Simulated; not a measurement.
# Charge state −1 of P_Si in SiC (P6_3mc)

One charge state (−1) of a substitutional impurity in SiC (P6_3mc), run in a cell of 108 host atoms with 1 Si taken out and 1 P put in.

Method: plane-wave PAW DFT, r2SCAN; relaxation and single points of a defect supercell at fixed charge in a uniform background.

## 1. Set-up

The cell holds 108 atoms: 53 Si, 54 C and 1 P. Cell: a = 9.236 Å, b = 9.236 Å, c = 15.108 Å, α = 90.0°, β = 90.0°, γ = 120.0°. It derives from SiC (space group P6_3mc). Nearest the centre at fractional (0.667, 0.667, 0.500): P101 at 0.00 Å, C71 at 1.89 Å, C107 at 1.89 Å, C59 at 1.89 Å, C104 at 1.89 Å, Si77 at 3.08 Å, Si53 at 3.08 Å, Si5 at 3.08 Å. The cell carries charge −1.

Known beforehand: the electronic dielectric constant, (7.09, 7.09, 7.35), and the static one, (10.43, 10.43, 10.95), computed on the host (DFPT, PBEsol, on the r2SCAN cell), and a cell off the functional's own equilibrium shifts the ionic part.

The cell's shortest repeat is 9.2 Å.

## 2. Geometry, r2SCAN

Random displacements of about 0.05 Å break the site symmetry at the start, so that the relaxation can reach a distorted minimum if there is one. Forces are taken at one point at (¼, ¼, ¼). The cell holds 1 electron more than the neutral one, with a uniform background that keeps it neutral on the whole.

Input file qm1.relax/input.yaml:

```yaml
crystal:
  lattice:
    - [3.07866498, 0.0, 0.0]
    - [-1.53933249, 2.66620208, 0.0]
    - [0.0, 0.0, 15.1078644]
  atoms:
    - { symbol: Si, position: [0.33333333, 0.66666667, 0.8329854] }
    - { symbol: Si, position: [0.66666667, 0.33333333, 0.3329854] }
    - { symbol: Si, position: [0.66666667, 0.33333333, 0.66650102] }
    - { symbol: Si, position: [0.33333333, 0.66666667, 0.16650102] }
    - { symbol: Si, position: [0.0, 0.0, 0.49972248] }
    - { symbol: Si, position: [0.0, 0.0, 0.99972248] }
    - { symbol: C, position: [0.0, 0.0, 0.87436694] }
    - { symbol: C, position: [0.0, 0.0, 0.37436694] }
    - { symbol: C, position: [0.33333333, 0.66666667, 0.70799668] }
    - { symbol: C, position: [0.66666667, 0.33333333, 0.20799668] }
    - { symbol: C, position: [0.66666667, 0.33333333, 0.54152848] }
    - { symbol: C, position: [0.33333333, 0.66666667, 0.04152848] }
  supercell: [3, 3, 1]
  defects: [{ substitution: { at: 100, symbol: P } }]
total_charge: -1
basis:
  ecutwfc: 500
  xc_grid: 2
hamiltonian:
  xc: r2scan
  pseudopotentials: { kind: paw, paw: { folder: soft_1 } }
kpoints:
  mp_grid: { grid: [1, 1, 1], shift: [0.25, 0.25, 0.25] }
scf:
  occupations: { method: fixed }
  max_iter: 60
output:
  forces: true
  charged_corrections:
    epsilon: [7.09, 7.09, 7.35]
    static_epsilon: [10.43, 10.43, 10.95]
relax:
  f_tol: 0.02
  max_steps: 80
  random_displacement: { amplitude: 0.05, seed: 7287 }
checkpoint:
  write: "../qm1.relax.run"
  compress: false
  write_wavefunctions: true
  write_every: 100000
```

Command:

```sh
dft run input.yaml --threads 4 --pin off --max-ram 15073MiB --backend cpu --events-out ev --progress --plain --runs-dir out
```

Numbers of over 12 decimals in the logs are rounded to 6 here.

What it wrote:

```text
[... repeated set-up lines and file paths are left out, and long positions are rounded to six places ...]
Engine: dft, aarch64-unknown-linux-gnu
Pseudopotentials: kind: paw
Pseudopotential: Si, paw, valence charge 4, recommended cutoff 500 eV (meta_gga), soft_1/Si.paw
Pseudopotential: C, paw, valence charge 4, recommended cutoff 500 eV (meta_gga), soft_1/C.paw
Pseudopotential: P, paw, valence charge 5, recommended cutoff 500 eV (meta_gga), soft_1/P.paw
Functional definition: r2SCAN
  parameter k0 = 0.174
  parameter k1 = 0.065
  parameter a1 = 4.9479
  exchange = r2scan_x(k0 = k0, k1 = k1, a1 = a1)
  correlation = r2scan_c
Crystal: 108 atoms, lattice volume = 1116.095 Å³
Basis set: ecut = 500 eV, 28399 PW (Γ), exchange–correlation on 144×144×240 points (8 copies of the dense FFT grid, shifted against one another)
Bands: 325, of which v1, the nominal top of the filled ones, is band 217 counted from 1 (216 counted from 0)
Symmetry: 1 space group operations
k-points: 1
Non-local potential: Si, projectors of the file, l = 0: 2, l = 1: 2, l = 2: 1
Non-local potential: C, projectors of the file, l = 0: 2, l = 1: 2, l = 2: 1
Non-local potential: P, projectors of the file, l = 0: 2, l = 1: 2, l = 2: 1
PAW form: soft (Blöchl's): semilocal exchange-correlation on the pseudo side does not see the compensation charge
PAW frozen core: Si, regenerated for the run's functional (the file was generated under x = pbe(κ = 0.804, μ = 0.219515), c = pbe(β = 0.066725))
PAW frozen core: C, regenerated for the run's functional (the file was generated under x = pbe(κ = 0.804, μ = 0.219515), c = pbe(β = 0.066725))
PAW frozen core: P, regenerated for the run's functional (the file was generated under x = pbe(κ = 0.804, μ = 0.219515), c = pbe(β = 0.066725))
PAW one-centre angular grid: Si, 302 points (default); XC on 160 Gauss nodes
PAW one-centre angular grid: C, 302 points (default); XC on 219 of its mesh's 2255 points in the sphere
PAW one-centre angular grid: P, 302 points (default); XC on 160 Gauss nodes
Initial density: superposition of atomic densities (chi_scale 0.1, normalization cell, long waves kept (reshape's long-wave potential 0.13 eV rms))
Initial wavefunctions: pseudopotential atomic-orbital guess
Functional: x = r2scan, c = r2scan; τ floored in thin density (d = 2e-4 eV/Å³)
SCF iter   1: F=—  HF=-48295.394028 eV  |F-HF|=—  |Δ(HF+E_count)|=         —  Δρ=1.31e-1  dr2=2.39e2  dr2_τ=2.72e1  ethr=3.10e-3  ⟨swp⟩=5.0  Hψ=1114  notcnv=0  defer=104
preconditioner: auto → Resta (q_TF=auto, 2.331 Å⁻¹)  ε∞=3.9  [insulator: Δε(μ)=0.043 eV  Ē_g=13.663 eV  n_scr=244 (ndim 8)  ℏωp=23.2 eV  f_vac=0.000  ε∞_Penn≈3.9]
SCF iter   2: F=—  HF=-48236.798582 eV  |F-HF|=—  |Δ(HF+E_count)|=    5.86e1  Δρ=4.85e-2  dr2=2.65e1  dr2_τ=2.68e0  ethr=3.10e-3  ⟨swp⟩=3.0  Hψ=677  notcnv=0  defer=105
SCF iter   3: F=—  HF=-48238.470488 eV  |F-HF|=—  |Δ(HF+E_count)|=    1.67e0  Δρ=1.96e-2  dr2=9.19e0  dr2_τ=9.46e-2  ethr=3.10e-3  ⟨swp⟩=3.0  Hψ=505  notcnv=0  defer=104
SCF iter   4: F=—  HF=-48238.570605 eV  |F-HF|=—  |Δ(HF+E_count)|=   1.00e-1  Δρ=9.60e-3  dr2=3.74e0  dr2_τ=3.98e-2  ethr=2.12e-3  ⟨swp⟩=4.0  Hψ=646  notcnv=0  defer=104
SCF iter   5: F=—  HF=-48238.414512 eV  |F-HF|=—  |Δ(HF+E_count)|=   1.56e-1  Δρ=4.56e-3  dr2=1.54e0  dr2_τ=2.74e-3  ethr=8.62e-4  ⟨swp⟩=2.0  Hψ=224  notcnv=0  defer=106
SCF iter   6: F=—  HF=-48238.323305 eV  |F-HF|=—  |Δ(HF+E_count)|=   9.12e-2  Δρ=1.36e-3  dr2=4.13e-2  dr2_τ=3.83e-4  ethr=3.56e-4  ⟨swp⟩=3.0  Hψ=231  notcnv=0  defer=106
SCF iter   7: F=—  HF=-48238.330765 eV  |F-HF|=—  |Δ(HF+E_count)|=   7.46e-3  Δρ=9.97e-4  dr2=1.21e-1  dr2_τ=1.98e-4  ethr=9.52e-6  ⟨swp⟩=3.0  Hψ=450  notcnv=0  defer=106
SCF iter   8: F=—  HF=-48238.337737 eV  |F-HF|=—  |Δ(HF+E_count)|=   6.97e-3  Δρ=1.32e-3  dr2=1.96e-1  dr2_τ=4.11e-4  ethr=9.52e-6  ⟨swp⟩=4.0  Hψ=307  notcnv=0  defer=106
SCF iter   9: F=—  HF=-48238.331498 eV  |F-HF|=—  |Δ(HF+E_count)|=   6.24e-3  Δρ=8.61e-4  dr2=8.78e-2  dr2_τ=3.42e-5  ethr=9.52e-6  ⟨swp⟩=1.0  Hψ=221  notcnv=0  defer=106
SCF iter  10: F=—  HF=-48238.329064 eV  |F-HF|=—  |Δ(HF+E_count)|=   2.43e-3  Δρ=4.34e-4  dr2=2.38e-2  dr2_τ=2.20e-5  ethr=9.52e-6  ⟨swp⟩=2.0  Hψ=222  notcnv=0  defer=106
SCF iter  11: F=—  HF=-48238.328388 eV  |F-HF|=—  |Δ(HF+E_count)|=   6.76e-4  Δρ=4.36e-5  dr2=4.49e-5  dr2_τ=2.91e-6  ethr=5.49e-6  ⟨swp⟩=1.0  Hψ=221  notcnv=0  defer=105
SCF iter  12: F=—  HF=-48238.327944 eV  |F-HF|=—  |Δ(HF+E_count)|=   4.44e-4  Δρ=3.27e-5  dr2=2.31e-5  dr2_τ=9.17e-7  ethr=2.30e-9  ⟨swp⟩=6.0  Hψ=1268  notcnv=0
SCF iter  13: F=—  HF=-48238.327943 eV  |F-HF|=—  |Δ(HF+E_count)|=   1.07e-6  Δρ=1.99e-5  dr2=3.83e-5  dr2_τ=7.67e-8  ethr=5.32e-9  ⟨swp⟩=2.0  Hψ=384  notcnv=0  defer=105
SCF iter  14: F=-48238.327938 eV  HF=-48238.327942 eV  |F-HF|=4.10e-6  |Δ(HF+E_count)|=   8.50e-7  Δρ=7.37e-6  dr2=4.76e-6  dr2_τ=1.16e-8  ethr=2.30e-9  ⟨swp⟩=3.0  Hψ=931  notcnv=0
SCF 1 converged in 14 iterations: F = -48238.327938 eV  dr2 = 4.76e-6
  greatest PAW one-centre occupation: 0.746 electrons in one spin orbital (limit 2), on the P atom at site 100 (counted from 0), in its partial waves of l = 0
relax step   1: F+E_penalty+E_count = -48238.32793770 eV  Δ(F+E_penalty+E_count) = +0.000e0 eV  max|allowed force component| = 1.988e0 eV/Å  Δτ_max = 0.0000 Å  (14 SCF iters, dr2 threshold 1.00e-5 eV, accepted)
[... the SCF cycles and remarks between the steps are left out from here to the last step ...]
relax step   2: F+E_penalty+E_count = -48240.97228234 eV  Δ(F+E_penalty+E_count) = -2.644e0 eV  max|allowed force component| = 1.262e0 eV/Å  Δτ_max = 0.0784 Å  (6 SCF iters, dr2 threshold 1.00e-4 eV, accepted)
relax step   3: F+E_penalty+E_count = -48241.82490589 eV  Δ(F+E_penalty+E_count) = -8.526e-1 eV  max|allowed force component| = 1.909e-1 eV/Å  Δτ_max = 0.0497 Å  (6 SCF iters, dr2 threshold 9.95e-5 eV, accepted)
relax step   4: F+E_penalty+E_count = -48241.82482037 eV  Δ(F+E_penalty+E_count) = +8.552e-5 eV  max|allowed force component| = 3.400e-1 eV/Å  Δτ_max = 0.0449 Å  (7 SCF iters, dr2 threshold 2.28e-6 eV, rejected (line search))
relax step   5: F+E_penalty+E_count = -48241.82491193 eV  Δ(F+E_penalty+E_count) = -6.044e-6 eV  max|allowed force component| = 1.912e-1 eV/Å  Δτ_max = 0.0000 Å  (8 SCF iters, accepted)
relax step   6: F+E_penalty+E_count = -48241.82483449 eV  Δ(F+E_penalty+E_count) = +7.744e-5 eV  max|allowed force component| = 3.386e-1 eV/Å  Δτ_max = 0.0449 Å  (7 SCF iters, dr2 threshold 2.28e-6 eV, rejected (line search))
relax step   7: F+E_penalty+E_count = -48241.84680442 eV  Δ(F+E_penalty+E_count) = -2.189e-2 eV  max|allowed force component| = 8.687e-2 eV/Å  Δτ_max = 0.0190 Å  (7 SCF iters, accepted)
relax step   8: F+E_penalty+E_count = -48241.84925000 eV  Δ(F+E_penalty+E_count) = -2.446e-3 eV  max|allowed force component| = 8.560e-2 eV/Å  Δτ_max = 0.0074 Å  (6 SCF iters, dr2 threshold 1.56e-6 eV, accepted)
relax step   9: F+E_penalty+E_count = -48241.84402439 eV  Δ(F+E_penalty+E_count) = +5.226e-3 eV  max|allowed force component| = 8.975e-2 eV/Å  Δτ_max = 0.0227 Å  (6 SCF iters, dr2 threshold 1.51e-6 eV, rejected (line search))
SCF iter   1: F=—  HF=-48241.853477 eV  |F-HF|=—  |Δ(HF+E_count)|=         —  Δρ=1.17e-3  dr2=1.46e-2  dr2_τ=1.88e-2  ethr=3.52e-5  ⟨swp⟩=5.0  Hψ=622  notcnv=0  defer=106
SCF iter   2: F=—  HF=-48241.852464 eV  |F-HF|=—  |Δ(HF+E_count)|=   1.01e-3  Δρ=6.74e-4  dr2=4.54e-3  dr2_τ=2.38e-5  ethr=3.35e-6  ⟨swp⟩=2.0  Hψ=506  notcnv=0  defer=106
SCF iter   3: F=—  HF=-48241.851616 eV  |F-HF|=—  |Δ(HF+E_count)|=   8.48e-4  Δρ=9.74e-5  dr2=8.73e-4  dr2_τ=5.44e-6  ethr=1.05e-6  ⟨swp⟩=2.0  Hψ=428  notcnv=0  defer=106
SCF iter   4: F=—  HF=-48241.851534 eV  |F-HF|=—  |Δ(HF+E_count)|=   8.18e-5  Δρ=6.27e-5  dr2=7.70e-5  dr2_τ=9.66e-7  ethr=2.01e-7  ⟨swp⟩=2.0  Hψ=295  notcnv=0  defer=105
SCF iter   5: F=—  HF=-48241.851150 eV  |F-HF|=—  |Δ(HF+E_count)|=   3.84e-4  Δρ=1.88e-5  dr2=4.63e-6  dr2_τ=1.29e-7  ethr=1.78e-8  ⟨swp⟩=2.0  Hψ=346  notcnv=0  defer=105
SCF iter   6: F=—  HF=-48241.851151 eV  |F-HF|=—  |Δ(HF+E_count)|=   8.33e-7  Δρ=5.07e-6  dr2=3.98e-7  dr2_τ=1.29e-8  ethr=1.07e-9  ⟨swp⟩=3.0  Hψ=385  notcnv=0  defer=105
SCF iter   7: F=-48241.851151 eV  HF=-48241.851151 eV  |F-HF|=1.48e-9  |Δ(HF+E_count)|=   1.04e-8  Δρ=1.36e-6  dr2=1.47e-8  dr2_τ=3.81e-10  ethr=2.30e-11  ⟨swp⟩=4.0  Hψ=968  notcnv=0
SCF 10 converged in 7 iterations: F = -48241.851151 eV  dr2 = 1.47e-8
relax step  10: F+E_penalty+E_count = -48241.85115072 eV  Δ(F+E_penalty+E_count) = -1.901e-3 eV  max|allowed force component| = 9.169e-3 eV/Å  Δτ_max = 0.0084 Å  (7 SCF iters, accepted)
NSCF: frozen V_eff on 1 k-points
the band table was solved once a step of the walk had ended and its energy, with any forces and stress, was formed, with the checks that follow a solve (1749 applications of the Hamiltonian). They found nothing against the state; [...]
iter 1 solved again at ethr=3.41e-12 eV; its pass at ethr=3.10e-3 eV (dr2=1.48e-8 eV) is discarded
SCF iter   1: F=—  HF=-48241.851151 eV  |F-HF|=—  |Δ(HF+E_count)|=         —  Δρ=1.36e-6  dr2=1.48e-8  dr2_τ=3.82e-10  ethr=3.41e-12  ⟨swp⟩=1.0  Hψ=903  notcnv=0
SCF iter   2: F=-48241.851151 eV  HF=-48241.851151 eV  |F-HF|=1.35e-9  |Δ(HF+E_count)|=   2.18e-9  Δρ=8.03e-7  dr2=4.76e-9  dr2_τ=8.31e-11  ethr=3.40e-12  ⟨swp⟩=3.0  Hψ=671  notcnv=0
SCF 11 converged in 2 iterations: F = -48241.851151 eV  dr2 = 4.76e-9
NSCF: frozen V_eff on 1 k-points
the band table was solved once a step of the walk had ended and its energy, with any forces and stress, was formed, with the checks that follow a solve (1049 applications of the Hamiltonian). They found nothing against the state; [...]
SCF converged after 2 iterations
Free energy (F): -48241.851151 eV
Harris-Foulkes:  -48241.851151 eV  (|F-HF|=1.35e-9)
Internal energy: -48241.851151 eV  (E = F + TS)
E sigma→0 (E₀):  -48241.851151 eV
Fermi energy:    12.113619 eV
--- Per-component energies (eV) ---
  E_band       = 1372.926478
  E_kinetic    = 7251.355351
  E_local      = -5149.522548  (includes V_loc(G=0)·N_el)
  E_nonlocal   = 2389.041194
  E_hartree    = 1742.678092
  E_xc         = -5502.770835
  E_vxc        = -6391.199824  (∫ρ·V_xc dr)
  E_paw        = -33521.608944  (= ΣΔE_a)
  E_vpaw       = -510.296960  (= ΣTr[D̂ρ^β])
  E_aug_tail   = 0.000786  (compensation charges beyond the density's cutoff)
  E_vtau       = 298.192320  (kinetic-family band-sum trace: ∫τ·v_τ [+ j·A + Jᵃ·Aᵃ] dr)
  E_ewald      = -15445.544659
  E_core_change = -5.479586  (= ΣΔE_core)
  E_smearing   = -0.000000  (= −TS)
  E_closure    = 0.000000  (closes the sum)
  E_deformation_potential = -18.074093  (in the stress; not in F)
  Σ components = -48241.851151   (vs F -48241.851151, Δ=0.00e0)
--- Forces (eV/Å), atoms counted from 1 ---
  atom   1  Si     0.00059869    -0.00081204    -0.00170213
  atom   2  Si    -0.00183285    -0.00176024     0.00129295
  [... 2 atoms left out ...]
  atom   5  Si    -0.00060374    -0.00025035    -0.00390588
  [... 47 atoms left out ...]
  atom  53  Si    -0.00138145     0.00058030    -0.00172032
  [... 5 atoms left out ...]
  atom  59  C      0.00059020    -0.00107409    -0.00034772
  [... 5 atoms left out ...]
  atom  65  Si    -0.00299925    -0.00248045    -0.00141468
  [... 5 atoms left out ...]
  atom  71  C      0.00533971    -0.00457037    -0.00350119
  [... 5 atoms left out ...]
  atom  77  Si    -0.00039678     0.00175603    -0.00411099
  [... 11 atoms left out ...]
  atom  89  Si    -0.00176929     0.00227368    -0.00367843
  [... 11 atoms left out ...]
  atom 101  P     -0.00912025     0.00124713    -0.00321478
  [... 2 atoms left out ...]
  atom 104  C      0.00456860     0.00278520    -0.00441345
  [... 2 atoms left out ...]
  atom 107  C      0.00414172    -0.00030682    -0.00081630
  [... 1 atom left out ...]
  max |Σ_I F_I| component: 8.44e-2 eV/Å
--- Charged-cell corrections in eV (Makov–Payne, q = -1.000 e, ε = [10.430, 10.430, 10.950]) ---
  F (periodic)     = -48241.851151  (uncorrected; the corrections below are reported, never added to it)
  E_corr1          = +0.166523  (monopole, q²α_M/2ε̄L, of the cell on which ε is isotropic)
  F Makov-Payne    = -48241.684628  (F + E_corr1; no measured alignment; for a localised charge, not one spread in a band: unchecked)
  no potential alignment in this run, which stands beside a crystal: run the host's input off dft write-host-input, and read the two finished runs by dft place-levels (neither reads a slab, a wire or a sheet, whose cell leaves a vacuum)
--- Band table (eV) ---
  k-point 0: bands = ["-6.9808", "-6.3009", "-6.0924", "-5.9445", [... 317 left out ...] "18.0579", "18.1012", "18.1316", "18.1710"]
--- Relaxed structure (10 steps of the walk, 7 accepted, 0 SCFs on fresh bases) ---
  F+E_penalty+E_count = -48241.85115072 eV   max|allowed force component| = 9.169e-3 eV/Å
  atoms:
    - { symbol: Si, position: [0.110318, 0.218359, 0.832774] }
    - { symbol: Si, position: [0.224817, 0.116552, 0.332648] }
    [... 2 atoms left out ...]
    - { symbol: Si, position: [0.000731, 0.004278, 0.499164] }
    [... 47 atoms left out ...]
    - { symbol: Si, position: [0.332361, 0.335981, 0.499230] }
    [... 5 atoms left out ...]
    - { symbol: C, position: [0.559511, 0.452563, 0.540724] }
    [... 5 atoms left out ...]
    - { symbol: Si, position: [0.332310, 0.666969, 0.499285] }
    [... 5 atoms left out ...]
    - { symbol: C, position: [0.559024, 0.775639, 0.540583] }
    [... 5 atoms left out ...]
    - { symbol: Si, position: [0.669268, 0.003911, 0.499255] }
    [... 11 atoms left out ...]
    - { symbol: Si, position: [0.669415, 0.335662, 0.499596] }
    [... 11 atoms left out ...]
    - { symbol: P, position: [0.667605, 0.669635, 0.499869] }
    [... 2 atoms left out ...]
    - { symbol: C, position: [0.669558, 0.673540, 0.378547] }
    [... 2 atoms left out ...]
    - { symbol: C, position: [0.882793, 0.775592, 0.540446] }
    [... 1 atom left out ...]
```

Elapsed: 4.3 min, on 4 threads of Arm Neoverse V2, shared host; peak memory 3 GiB.

The steps of the relaxation:

| step | energy less that of the first step (eV) | largest force component (eV/Å) |
| --- | --- | --- |
| 1 | 0.0000 | 1.9878 |
| 2 | -2.6443 | 1.2618 |
| 3 | -3.4970 | 0.1909 |
| 4 | -3.4969 | 0.3400 |
| 5 | -3.4970 | 0.1912 |
| 6 | -3.4969 | 0.3386 |
| 7 | -3.5189 | 0.0869 |
| 8 | -3.5213 | 0.0856 |
| 9 | -3.5161 | 0.0898 |
| 10 | -3.5232 | 0.0092 |

Relaxation steps 4, 6, 9 were tried and not accepted.

The atoms that moved most (Å, from the sites as typed, ahead of the random displacement, the mean shift of all atoms taken out):

| atom | dx | dy | dz | length |
| --- | --- | --- | --- | --- |
| C104 | -0.009 | 0.051 | 0.062 | 0.081 |
| C59 | -0.005 | 0.061 | -0.013 | 0.063 |
| C107 | -0.050 | -0.021 | -0.018 | 0.057 |
| Si62 | -0.019 | 0.048 | 0.003 | 0.052 |
| C8 | -0.009 | 0.051 | 0.001 | 0.052 |
| C80 | -0.008 | 0.050 | 0.002 | 0.051 |
| Si98 | 0.005 | 0.049 | 0.004 | 0.049 |
| C56 | -0.012 | 0.048 | 0.001 | 0.049 |

The largest force component ends at 0.0092 eV/Å, within the tolerance of 0.02 eV/Å. The energy fell by 3.52 eV, counted from the randomly displaced start.

Neighbours of P101 at the end:

| atom | distance (Å) |
| --- | --- |
| C71 | 1.823 |
| C107 | 1.827 |
| C104 | 1.833 |
| C59 | 1.843 |
| Si63 | 3.076 |
| Si77 | 3.080 |
| Si50 | 3.080 |
| Si5 | 3.084 |
| Si65 | 3.085 |
| Si53 | 3.089 |
| Si99 | 3.089 |
| Si29 | 3.091 |
| Si89 | 3.093 |
| Si62 | 3.095 |
| Si98 | 3.096 |
| Si51 | 3.114 |

(Continued in part 2 of 2.)

[Logs are printed without paths, hosts, clocks, repeated set-up lines and the standing remarks that a program may print on its own settings, such as how far it seeks lower states.]

[Hosts, paths, dates, database ids (printed as entryN), source tags and the programs' standing remarks are cut or masked in the printed files.]

[A defect's name tells the site on which it was built; relaxed atoms can leave that site.]

[For some hosts the program warned that the k-mesh of the response run may be too coarse for force constants and the static dielectric constant; such warnings are not shown here.]
